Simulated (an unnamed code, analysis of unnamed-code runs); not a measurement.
# A hop of Si in Rb2SiAs2 (Ibam), charge −4, part 3 of 4

How high is the barrier when Si changes place in Rb2SiAs2 (Ibam)? The case: V_Si hop (3.2 Å), charge −4, in a cell of 40 host atoms with 1 Si taken out.

unnamed code; plane-wave PAW DFT, PBEsol; nudged elastic band between two relaxed defect structures at fixed charge in a uniform background.

So far: The structure; Relaxation of the start point, charge −4; Relaxation of the end point, charge −4.

**4. Nudged elastic band, charge −4**

3 movable images are laid between the ends on a pair-potential path, which keeps atoms from colliding in the first guess. Each image feels the true force across the path and a spring force along it. The highest image is set to climb to the top of the path.

This step: plane-wave PAW DFT, PBEsol; nudged elastic band between two relaxed defect structures at fixed charge in a uniform background.

Contents of qm4.neb/input.yaml:

```yaml
crystal:
  lattice:
    - [0.0, 13.72846988, 6.37153979]
    - [7.22477582, 0.0, 6.37153979]
    - [7.22477582, 13.72846988, 0.0]
  atoms:
    - { symbol: Rb, position: [0.22781808, 0.3085166, 0.89294937] }
    - { symbol: Rb, position: [0.50287423, 0.51172525, 0.15680955] }
    - { symbol: Rb, position: [0.75565565, 0.76226322, 0.38734787] }
    - { symbol: Rb, position: [0.98866471, 0.00769576, 0.66297446] }
    - { symbol: Rb, position: [0.01298114, 1.00129829, 0.32861802] }
    - { symbol: Rb, position: [0.2623503, 0.25512295, 0.59523866] }
    - { symbol: Rb, position: [0.50892297, 0.4873275, 0.84067397] }
    - { symbol: Rb, position: [0.80846153, 0.72756737, 0.07126293] }
    - { symbol: Rb, position: [0.09162038, 0.41280801, 0.25774721] }
    - { symbol: Rb, position: [0.32104195, 0.64289117, 0.55883193] }
    - { symbol: Rb, position: [0.57963464, 0.90673499, 0.76177659] }
    - { symbol: Rb, position: [0.84517582, 0.13712343, 0.01261069] }
    - { symbol: Rb, position: [0.14343513, 0.82068571, 0.97789747] }
    - { symbol: Rb, position: [0.40796979, 0.07872427, 0.25118221] }
    - { symbol: Rb, position: [0.63798204, 0.34478785, 0.50542938] }
    - { symbol: Rb, position: [0.91381641, 0.59074247, 0.7373871] }
    - { symbol: Si, position: [0.1259057, 0.62464012, 0.37455808] }
    - { symbol: Si, position: [0.37391078, 0.87359156, 0.62657209] }
    - { symbol: Si, position: [0.6257927, 0.12454899, 0.87463256] }
    - { symbol: Si, position: [0.87638154, 0.37623386, 0.12398571] }
    - { symbol: Si, position: [0.37578961, 0.87452526, 0.12465131] }
    - { symbol: Si, position: [0.62517396, 0.12495412, 0.37528391] }
    - { symbol: Si, position: [0.87579699, 0.37451146, 0.62465775] }
    - { symbol: As, position: [0.00565836, 0.44126093, 0.88167011] }
    - { symbol: As, position: [0.2866739, 0.71385861, 0.1183154] }
    - { symbol: As, position: [0.54593297, 0.95945808, 0.36381475] }
    - { symbol: As, position: [0.78656077, 0.21202314, 0.61904099] }
    - { symbol: As, position: [0.21522646, 0.78537217, 0.38077754] }
    - { symbol: As, position: [0.45950135, 0.04591043, 0.6314539] }
    - { symbol: As, position: [0.71341342, 0.28514174, 0.88199229] }
    - { symbol: As, position: [0.94160638, 0.50596418, 0.17148411] }
    - { symbol: As, position: [0.13129388, 0.92117393, 0.75670624] }
    - { symbol: As, position: [0.36954239, 0.13061684, 0.03528695] }
    - { symbol: As, position: [0.61350783, 0.38116241, 0.2965921] }
    - { symbol: As, position: [0.870333, 0.63182578, 0.53514266] }
    - { symbol: As, position: [0.13310764, 0.36905925, 0.46220813] }
    - { symbol: As, position: [0.42201748, 0.63115957, 0.69131807] }
    - { symbol: As, position: [0.63188655, 0.86833189, 0.96404382] }
    - { symbol: As, position: [0.88142245, 0.11341433, 0.20961641] }
total_charge: -4
basis:
  ecutwfc: 420
  xc_grid: 2
hamiltonian:
  xc: pbesol
kpoints:
  mp_grid: { grid: [1, 1, 1] }
scf:
  occupations: { method: fermi_dirac, width: 0.01 }
  max_iter: 120
output:
  forces: true
neb:
  images: 3
  f_tol: 0.05
  climbing: true
  initial_path: idpp
  max_iterations: 45
  order_check: false
  final_atoms:
    - { symbol: Rb, position: [0.23750239, 0.24535286, 0.90446179] }
    - { symbol: Rb, position: [0.48814286, 0.49799365, 0.17085507] }
[... 3 atom lines left out ...]
    - { symbol: Rb, position: [0.27269803, 0.19190051, 0.60659888] }
[... 1 atom line left out ...]
    - { symbol: Rb, position: [0.74589094, 0.73719896, 0.11200225] }
[... 1 atom line left out ...]
    - { symbol: Rb, position: [0.35672358, 0.6799522, 0.52180657] }
[... 2 atom lines left out ...]
    - { symbol: Rb, position: [0.1802481, 0.85630103, 0.94115637] }
[... 4 atom lines left out ...]
    - { symbol: Si, position: [0.12697374, 0.62653297, 0.87302249] }
[... 5 atom lines left out ...]
    - { symbol: As, position: [0.03934906, 0.4557981, 0.86902607] }
[... 1 atom line left out ...]
    - { symbol: As, position: [0.55898218, 0.99422734, 0.32810801] }
[... 2 atom lines left out ...]
    - { symbol: As, position: [0.49420126, 0.05856868, 0.61847952] }
[... 1 atom line left out ...]
    - { symbol: As, position: [0.95608109, 0.53922964, 0.13544351] }
    - { symbol: As, position: [0.07894077, 0.86949422, 0.80916447] }
[... 4 atom lines left out ...]
    - { symbol: As, position: [0.36987394, 0.57831257, 0.74209491] }
[... 1 atom line left out ...]
    - { symbol: As, position: [0.88666264, 0.11898023, 0.20428782] }
```

The run is started by

```console
dft run input.yaml --threads 4 --pin off --max-ram 7536MiB --backend cpu --events-out ev --progress --plain --runs-dir out
```

Numbers of over 12 decimals in the logs are rounded to 6 here.

The log of the run:

```text
[...]
Warning: neb: disabling space-group detection — the band's intermediate images generally break the endpoint symmetry, so no spatial operation reduces the k-mesh or symmetrises the density, except that a semilocal band can use its path's symmetry ahead of [...]
[...]
parallel-image band execution: 3 concurrent image workers
NEB image 0
Crystal: 39 atoms, lattice volume = 1263.924 Å³
Basis set: ecut = 420 eV, 24677 PW (Γ), exchange–correlation on 216×144×216 points (8 copies of the dense FFT grid, shifted against one another)
Bands: 250, of which v1, the nominal top of the filled ones, is band 208 counted from 1 (207 counted from 0)
Symmetry: 1 space group operations
k-points: 1
[...]
SCF iter   1: F=—  HF=-132822.341806 eV  |F-HF|=—  |Δ(HF+E_count)|=         —  Δρ=1.69e-2  dr2=7.26e0  ethr=1.77e-3  ⟨swp⟩=6.0  Hψ=972  notcnv=0  defer=21
[...]
SCF iter  11: F=-132819.443614 eV  HF=-132819.443614 eV  |F-HF|=7.74e-9  |Δ(HF+E_count)|=   3.41e-8  Δρ=6.59e-7  dr2=2.67e-8  ethr=2.40e-11  ⟨swp⟩=4.0  Hψ=717  notcnv=0
SCF 1 converged in 11 iterations: F = -132819.443614 eV  dr2 = 2.67e-8
[...]
NSCF: frozen V_eff on 1 k-points
NEB image 4
SCF iter   1: F=—  HF=-132822.345031 eV  |F-HF|=—  |Δ(HF+E_count)|=         —  Δρ=1.69e-2  dr2=7.28e0  ethr=1.77e-3  ⟨swp⟩=6.0  Hψ=972  notcnv=0  defer=20
[...]
SCF iter  11: F=-132819.443120 eV  HF=-132819.443120 eV  |F-HF|=5.33e-9  |Δ(HF+E_count)|=   2.44e-8  Δρ=7.65e-7  dr2=3.10e-8  ethr=2.40e-11  ⟨swp⟩=3.0  Hψ=884  notcnv=0
SCF 2 converged in 11 iterations: F = -132819.443120 eV  dr2 = 3.10e-8
[...]
NEB end point (image 0): max|allowed force component| = 6.995e-3 eV/Å (the criterion of neb.relax_end_points is 1.000e-2)
NEB end point (image 4): max|allowed force component| = 9.197e-3 eV/Å (the criterion of neb.relax_end_points is 1.000e-2)
NEB image 1
SCF iter   1: F=—  HF=-132820.798910 eV  |F-HF|=—  |Δ(HF+E_count)|=         —  Δρ=1.69e-2  dr2=7.31e0  ethr=1.77e-3  ⟨swp⟩=6.0  Hψ=973  notcnv=0  defer=21
[...]
SCF iter  12: F=-132817.882549 eV  HF=-132817.882549 eV  |F-HF|=3.09e-9  |Δ(HF+E_count)|=   5.09e-9  Δρ=4.84e-7  dr2=9.25e-9  ethr=2.40e-11  ⟨swp⟩=4.0  Hψ=719  notcnv=0
SCF 3 converged in 12 iterations: F = -132817.882549 eV  dr2 = 9.25e-9
NEB image 2
SCF iter   1: F=—  HF=-132819.365954 eV  |F-HF|=—  |Δ(HF+E_count)|=         —  Δρ=1.71e-2  dr2=7.92e0  ethr=1.77e-3  ⟨swp⟩=6.0  Hψ=973  notcnv=0  defer=19
[...]
SCF iter  12: F=-132816.277234 eV  HF=-132816.277234 eV  |F-HF|=3.61e-9  |Δ(HF+E_count)|=   1.15e-7  Δρ=8.67e-7  dr2=1.80e-8  ethr=2.40e-11  ⟨swp⟩=4.0  Hψ=708  notcnv=0
SCF 4 converged in 12 iterations: F = -132816.277234 eV  dr2 = 1.80e-8
NEB image 3
SCF iter   1: F=—  HF=-132820.798794 eV  |F-HF|=—  |Δ(HF+E_count)|=         —  Δρ=1.69e-2  dr2=7.31e0  ethr=1.77e-3  ⟨swp⟩=6.0  Hψ=973  notcnv=0  defer=21
[...]
SCF iter  12: F=-132817.881036 eV  HF=-132817.881036 eV  |F-HF|=3.06e-9  |Δ(HF+E_count)|=   5.53e-9  Δρ=4.85e-7  dr2=9.20e-9  ethr=2.40e-11  ⟨swp⟩=4.0  Hψ=719  notcnv=0
SCF 5 converged in 12 iterations: F = -132817.881036 eV  dr2 = 9.20e-9
NEB iter   1: max|band force component| = 1.792e0 eV/Å  barrier→ = 3.1664 eV  barrier← = 3.1659 eV  Δτ_max = 0.2000 Å  (58 SCF iters)
NEB image 1
[...]
iter 1 solved again at ethr=2.22e-4 eV; its pass at ethr=3.10e-3 eV (dr2=9.24e-1 eV) is discarded
[...]
SCF iter  10: F=-132818.550872 eV  HF=-132818.550872 eV  |F-HF|=9.60e-10  |Δ(HF+E_count)|=   6.28e-8  Δρ=1.45e-6  dr2=6.85e-8  ethr=2.40e-11  ⟨swp⟩=3.0  Hψ=855  notcnv=0
SCF 6 converged in 10 iterations: F = -132818.550872 eV  dr2 = 6.85e-8
NEB image 2
[...]
SCF iter  10: F=-132816.909967 eV  HF=-132816.909967 eV  |F-HF|=6.64e-9  |Δ(HF+E_count)|=   5.15e-8  Δρ=1.34e-6  dr2=3.81e-8  ethr=2.40e-11  ⟨swp⟩=4.0  Hψ=747  notcnv=0
SCF 7 converged in 10 iterations: F = -132816.909967 eV  dr2 = 3.81e-8
NEB image 3
[...]
SCF iter  10: F=-132818.537785 eV  HF=-132818.537785 eV  |F-HF|=6.87e-9  |Δ(HF+E_count)|=   6.62e-8  Δρ=1.45e-6  dr2=7.52e-8  ethr=2.40e-11  ⟨swp⟩=3.0  Hψ=852  notcnv=0
SCF 8 converged in 10 iterations: F = -132818.537785 eV  dr2 = 7.52e-8
NEB iter   2: max|band force component| = 6.671e-1 eV/Å  barrier→ = 2.5336 eV  barrier← = 2.5332 eV  Δτ_max = 0.1525 Å  (30 SCF iters)
NEB image 1
[...]
SCF iter   9: F=-132818.690190 eV  HF=-132818.690190 eV  |F-HF|=9.58e-9  |Δ(HF+E_count)|=   6.68e-8  Δρ=9.60e-7  dr2=3.53e-8  ethr=2.40e-11  ⟨swp⟩=4.0  Hψ=749  notcnv=0
SCF 9 converged in 9 iterations: F = -132818.690190 eV  dr2 = 3.53e-8
NEB image 2
[...]
SCF iter   9: F=-132817.028349 eV  HF=-132817.028349 eV  |F-HF|=2.97e-8  |Δ(HF+E_count)|=   1.25e-7  Δρ=1.20e-6  dr2=4.92e-8  ethr=2.40e-11  ⟨swp⟩=4.0  Hψ=760  notcnv=0
SCF 10 converged in 9 iterations: F = -132817.028349 eV  dr2 = 4.92e-8
NEB image 3
[...]
SCF iter   9: F=-132818.659297 eV  HF=-132818.659297 eV  |F-HF|=5.82e-11  |Δ(HF+E_count)|=   5.10e-8  Δρ=7.74e-7  dr2=1.97e-8  ethr=2.40e-11  ⟨swp⟩=4.0  Hψ=749  notcnv=0
SCF 11 converged in 9 iterations: F = -132818.659297 eV  dr2 = 1.97e-8
NEB iter   3: max|band force component| = 2.173e-1 eV/Å  barrier→ = 2.4153 eV  barrier← = 2.4148 eV  CI = image 2  Δτ_max = 0.1115 Å  (27 SCF iters)
[... from here on, the SCF cycles and remarks between the steps are left out ...]
NEB iter   4: max|band force component| = 1.141e-1 eV/Å  barrier→ = 2.3857 eV  barrier← = 2.3852 eV  CI = image 2  Δτ_max = 0.0911 Å  (25 SCF iters)
NEB iter   5: max|band force component| = 1.371e-1 eV/Å  barrier→ = 2.3642 eV  barrier← = 2.3637 eV  CI = image 2  Δτ_max = 0.0457 Å  (27 SCF iters)
NEB iter   6: max|band force component| = 1.623e-1 eV/Å  barrier→ = 2.3484 eV  barrier← = 2.3479 eV  CI = image 2  Δτ_max = 0.0916 Å  (25 SCF iters)
NEB iter   7: max|band force component| = 1.964e-1 eV/Å  barrier→ = 2.3006 eV  barrier← = 2.3001 eV  CI = image 2  Δτ_max = 0.1819 Å  (27 SCF iters)
NEB iter   8: max|band force component| = 2.330e-1 eV/Å  barrier→ = 2.1983 eV  barrier← = 2.1978 eV  CI = image 2  Δτ_max = 0.0912 Å  (30 SCF iters)
NEB iter   9: max|band force component| = 1.888e-1 eV/Å  barrier→ = 2.1527 eV  barrier← = 2.1522 eV  CI = image 2  Δτ_max = 0.0915 Å  (27 SCF iters)
NEB iter  10: max|band force component| = 7.182e-2 eV/Å  barrier→ = 2.1164 eV  barrier← = 2.1160 eV  CI = image 2  Δτ_max = 0.1692 Å  (25 SCF iters)
NEB iter  11: max|band force component| = 7.509e-2 eV/Å  barrier→ = 2.0674 eV  barrier← = 2.0669 eV  CI = image 2  Δτ_max = 0.0847 Å  (28 SCF iters)
NEB iter  12: max|band force component| = 6.380e-2 eV/Å  barrier→ = 2.0447 eV  barrier← = 2.0442 eV  CI = image 2  Δτ_max = 0.0842 Å  (25 SCF iters)
NEB iter  13: max|band force component| = 9.619e-2 eV/Å  barrier→ = 2.0288 eV  barrier← = 2.0283 eV  CI = image 2  Δτ_max = 0.0423 Å  (27 SCF iters)
NEB iter  14: max|band force component| = 3.883e-2 eV/Å  barrier→ = 2.0190 eV  barrier← = 2.0186 eV  CI = image 2  Δτ_max = 0.0716 Å  (25 SCF iters)
NEB iter  15: max|band force component| = 1.458e-1 eV/Å  barrier→ = 2.0101 eV  barrier← = 2.0096 eV  CI = image 2  Δτ_max = 0.0703 Å  (9 SCF iters)
NEB iter  16: max|band force component| = 5.920e-2 eV/Å  barrier→ = 2.0087 eV  barrier← = 2.0082 eV  CI = image 2  Δτ_max = 0.0498 Å  (27 SCF iters)
NEB iter  17: max|band force component| = 9.832e-2 eV/Å  barrier→ = 2.0125 eV  barrier← = 2.0120 eV  CI = image 2  Δτ_max = 0.0157 Å  (25 SCF iters)
NEB image 1
[...]
SCF iter   7: F=-132819.136971 eV  HF=-132819.136971 eV  |F-HF|=8.82e-9  |Δ(HF+E_count)|=   4.64e-8  Δρ=1.33e-6  dr2=5.27e-8  ethr=2.40e-11  ⟨swp⟩=3.0  Hψ=823  notcnv=0
SCF 52 converged in 7 iterations: F = -132819.136971 eV  dr2 = 5.27e-8
NEB image 2
[...]
SCF iter   8: F=-132817.438364 eV  HF=-132817.438364 eV  |F-HF|=6.84e-9  |Δ(HF+E_count)|=   4.91e-8  Δρ=1.25e-6  dr2=3.70e-8  ethr=2.40e-11  ⟨swp⟩=2.0  Hψ=918  notcnv=0
SCF 53 converged in 8 iterations: F = -132817.438364 eV  dr2 = 3.70e-8
NEB image 3
[...]
SCF iter   7: F=-132819.127454 eV  HF=-132819.127454 eV  |F-HF|=7.71e-9  |Δ(HF+E_count)|=   4.24e-8  Δρ=1.19e-6  dr2=4.07e-8  ethr=2.40e-11  ⟨swp⟩=3.0  Hψ=917  notcnv=0
SCF 54 converged in 7 iterations: F = -132819.127454 eV  dr2 = 4.07e-8
NEB image 1
[...]
NEB image 3
[...]
NEB image 2
[...]
the band table was solved once a step of the walk had ended and its energy, with any forces and stress, was formed, with the checks that follow a solve (813 applications of the Hamiltonian). They found nothing against the state; [...]
NEB iter  18: max|band force component| = 2.734e-2 eV/Å  barrier→ = 2.0053 eV  barrier← = 2.0048 eV  CI = image 2  Δτ_max = 0.0000 Å  (22 SCF iters)
SCF converged after 8 iterations
Free energy (F): -132817.438364 eV
[...]
Internal energy: -132817.438363 eV  (E = F + TS)
E sigma→0 (E₀):  -132817.438364 eV
Entropy (-TS):   -0.000001 eV (-0.000 meV/atom)
Fermi energy:    6.358671 eV
[...]
--- Forces (eV/Å), atoms counted from 1 ---
  atom   1  Rb    -0.00172264    -0.00101773     0.00161595
  atom   2  Rb     0.00410352    -0.00755066    -0.00009195
  [... 5 atoms left out ...]
  atom   8  Rb     0.00013315     0.00115471    -0.00047883
  [... 1 atom left out ...]
  atom  10  Rb    -0.00477047     0.00200362    -0.00007029
  [... 2 atoms left out ...]
  atom  13  Rb    -0.00235692     0.00166246     0.00004382
  [... 4 atoms left out ...]
  atom  18  Si     0.00327818    -0.00483526     0.00058442
  [... 7 atoms left out ...]
  atom  26  As    -0.00501937     0.00544996     0.00198356
  [... 2 atoms left out ...]
  atom  29  As     0.00264146    -0.00134962    -0.00510581
  [... 1 atom left out ...]
  atom  31  As     0.00270019    -0.00155392     0.00364750
  atom  32  As     0.00008138    -0.00224319     0.00023506
  [... 4 atoms left out ...]
  atom  37  As     0.00176405     0.00525675     0.00030640
  [... 2 atoms left out ...]
  max |Σ_I F_I| component: 2.45e-5 eV/Å
--- Band table (eV) ---
[...]
this run last wrote the band of iteration 18 to <dir>; this run last wrote the band within `neb.f_tol` of iteration 14 to <dir>
--- NEB band (5 images, 18 band iterations, 489 SCF iterations) ---
  forward barrier  = 2.005250 eV
  backward barrier = 2.004755 eV
  lagrangian_above_aufbau_ev (what the smearing adds, to first order; not taken off the barriers): saddle image -0.000000 eV, end points -0.000003 and -0.000003 eV
  climbing image's point = of an order that was not read
  energies are F+E_penalty+E_count in eV, relative to image 0
  image     s (Å)  Δ vs image 0  max|band force component| (eV/Å)
      0    0.0000      0.000000                                 —
      1    1.9641      0.306643                          2.734e-2
  *   2    3.9280      2.005250                          1.961e-2
      3    5.8799      0.316160                          2.625e-2
      4    7.8320      0.000495                                 —
  climbing-image geometry (image 2):
  cell:  # Å, volume = 1263.9238 Å³
    - [0.0, 13.72846988, 6.37153979]
    - [7.22477582, 0.0, 6.37153979]
    - [7.22477582, 13.72846988, 0.0]
  atoms:
    - { symbol: Rb, position: [0.224874, 0.274932, 0.889176] }
    - { symbol: Rb, position: [0.530822, 0.469652, 0.170691] }
    - { symbol: Rb, position: [0.725542, 0.775580, 0.388539] }
    - { symbol: Rb, position: [0.988917, 0.011516, 0.681561] }
    - { symbol: Rb, position: [0.011048, 0.989399, 0.328146] }
    - { symbol: Rb, position: [0.259901, 0.234669, 0.629463] }
    - { symbol: Rb, position: [0.506007, 0.494431, 0.808272] }
    - { symbol: Rb, position: [0.765753, 0.740512, 0.123627] }
    - { symbol: Rb, position: [0.111102, 0.399523, 0.248451] }
    - { symbol: Rb, position: [0.299158, 0.701154, 0.536050] }
    - { symbol: Rb, position: [0.600920, 0.889341, 0.758642] }
    - { symbol: Rb, position: [0.853434, 0.146962, -0.010254] }
    - { symbol: Rb, position: [0.141500, 0.858924, 1.013975] }
    - { symbol: Rb, position: [0.392367, 0.110907, 0.238414] }
    - { symbol: Rb, position: [0.695738, 0.304730, 0.481493] }
    - { symbol: Rb, position: [0.889510, 0.608083, 0.741242] }
    - { symbol: Si, position: [0.128914, 0.620732, 0.371179] }
    - { symbol: Si, position: [0.275163, 0.725384, 0.764232] }
    - { symbol: Si, position: [0.626533, 0.124247, 0.870352] }
    - { symbol: Si, position: [0.870710, 0.390483, 0.128049] }
    - { symbol: Si, position: [0.379702, 0.871526, 0.120393] }
    - { symbol: Si, position: [0.609967, 0.129741, 0.388810] }
    - { symbol: Si, position: [0.876195, 0.373898, 0.620692] }
    - { symbol: As, position: [-0.056009, 0.474783, 0.916320] }
    - { symbol: As, position: [0.308554, 0.691886, 0.109697] }
    - { symbol: As, position: [0.525621, 1.056395, 0.334733] }
    - { symbol: As, position: [0.817045, 0.183391, 0.607076] }
    - { symbol: As, position: [0.204461, 0.795973, 0.380718] }
    - { symbol: As, position: [0.491168, 0.006913, 0.627525] }
    - { symbol: As, position: [0.692916, 0.307520, 0.881969] }
    - { symbol: As, position: [0.993558, 0.509279, 0.125127] }
    - { symbol: As, position: [0.108117, 0.892294, 0.810669] }
    - { symbol: As, position: [0.375820, 0.121525, 0.015010] }
    - { symbol: As, position: [0.598004, 0.402434, 0.345496] }
    - { symbol: As, position: [0.878915, 0.624610, 0.511910] }
    - { symbol: As, position: [0.123870, 0.373452, 0.480775] }
    - { symbol: As, position: [0.442837, 0.557633, 0.619992] }
    - { symbol: As, position: [0.626982, 0.876575, 0.977666] }
    - { symbol: As, position: [0.876808, 0.123640, 0.200499] }
```

Elapsed: 6 min, on 4 threads of Intel Xeon Platinum 8375C at 2.90GHz (Ice Lake), shared host; peak memory 3.9 GiB; 18 min of CPU time.

The path, image by image:

```csv
image,path (Å),energy (eV),"Si18: x, y, z (Å)"
0,0.000,0.0000,"10.838, 13.735, 7.949"
1,1.964,0.3066,"10.772, 13.774, 7.710"
2,3.928,2.0052,"10.762, 14.269, 6.375"
3,5.880,0.3162,"10.771, 13.773, 5.043"
4,7.832,0.0005,"10.834, 13.728, 4.801"
```

Numbers from this step:

| Property | Result |
| --- | --- |
| free energy | -132817.4384 eV |
| barrier forward | 2.005 eV |
| barrier backward | 2.005 eV |
| end less start | 4.95e-4 eV |
| hop length | 3.148 Å |

Track of the atom that was set to move:

```csv
image,x (Å),y (Å),z (Å),nearest neighbour,distance (Å)
0,10.84,13.73,7.949,As,2.362
1,10.77,13.77,7.71,As,2.337
2,10.76,14.27,6.375,As,2.262
3,10.77,13.77,5.043,As,2.337
4,10.83,13.73,4.801,As,2.361
```

The band met its tolerance of 0.05 eV/Å after 18 iterations, with image 2 on top (the start counts as 0). Si18, which moves farthest between the ends, has 4 As at 2.36 to 2.43 Å nearest at the start and 2 As at 2.26 Å at the top.

(Part 3 of 4 ends here.)

[Logs are printed without paths, hosts, clocks, repeated set-up lines and the standing remarks that a program may print on its own settings, such as how far it seeks lower states.]

[Hosts, paths, dates, database ids (printed as entryN), source tags and the programs' standing remarks are cut or masked in the printed files.]
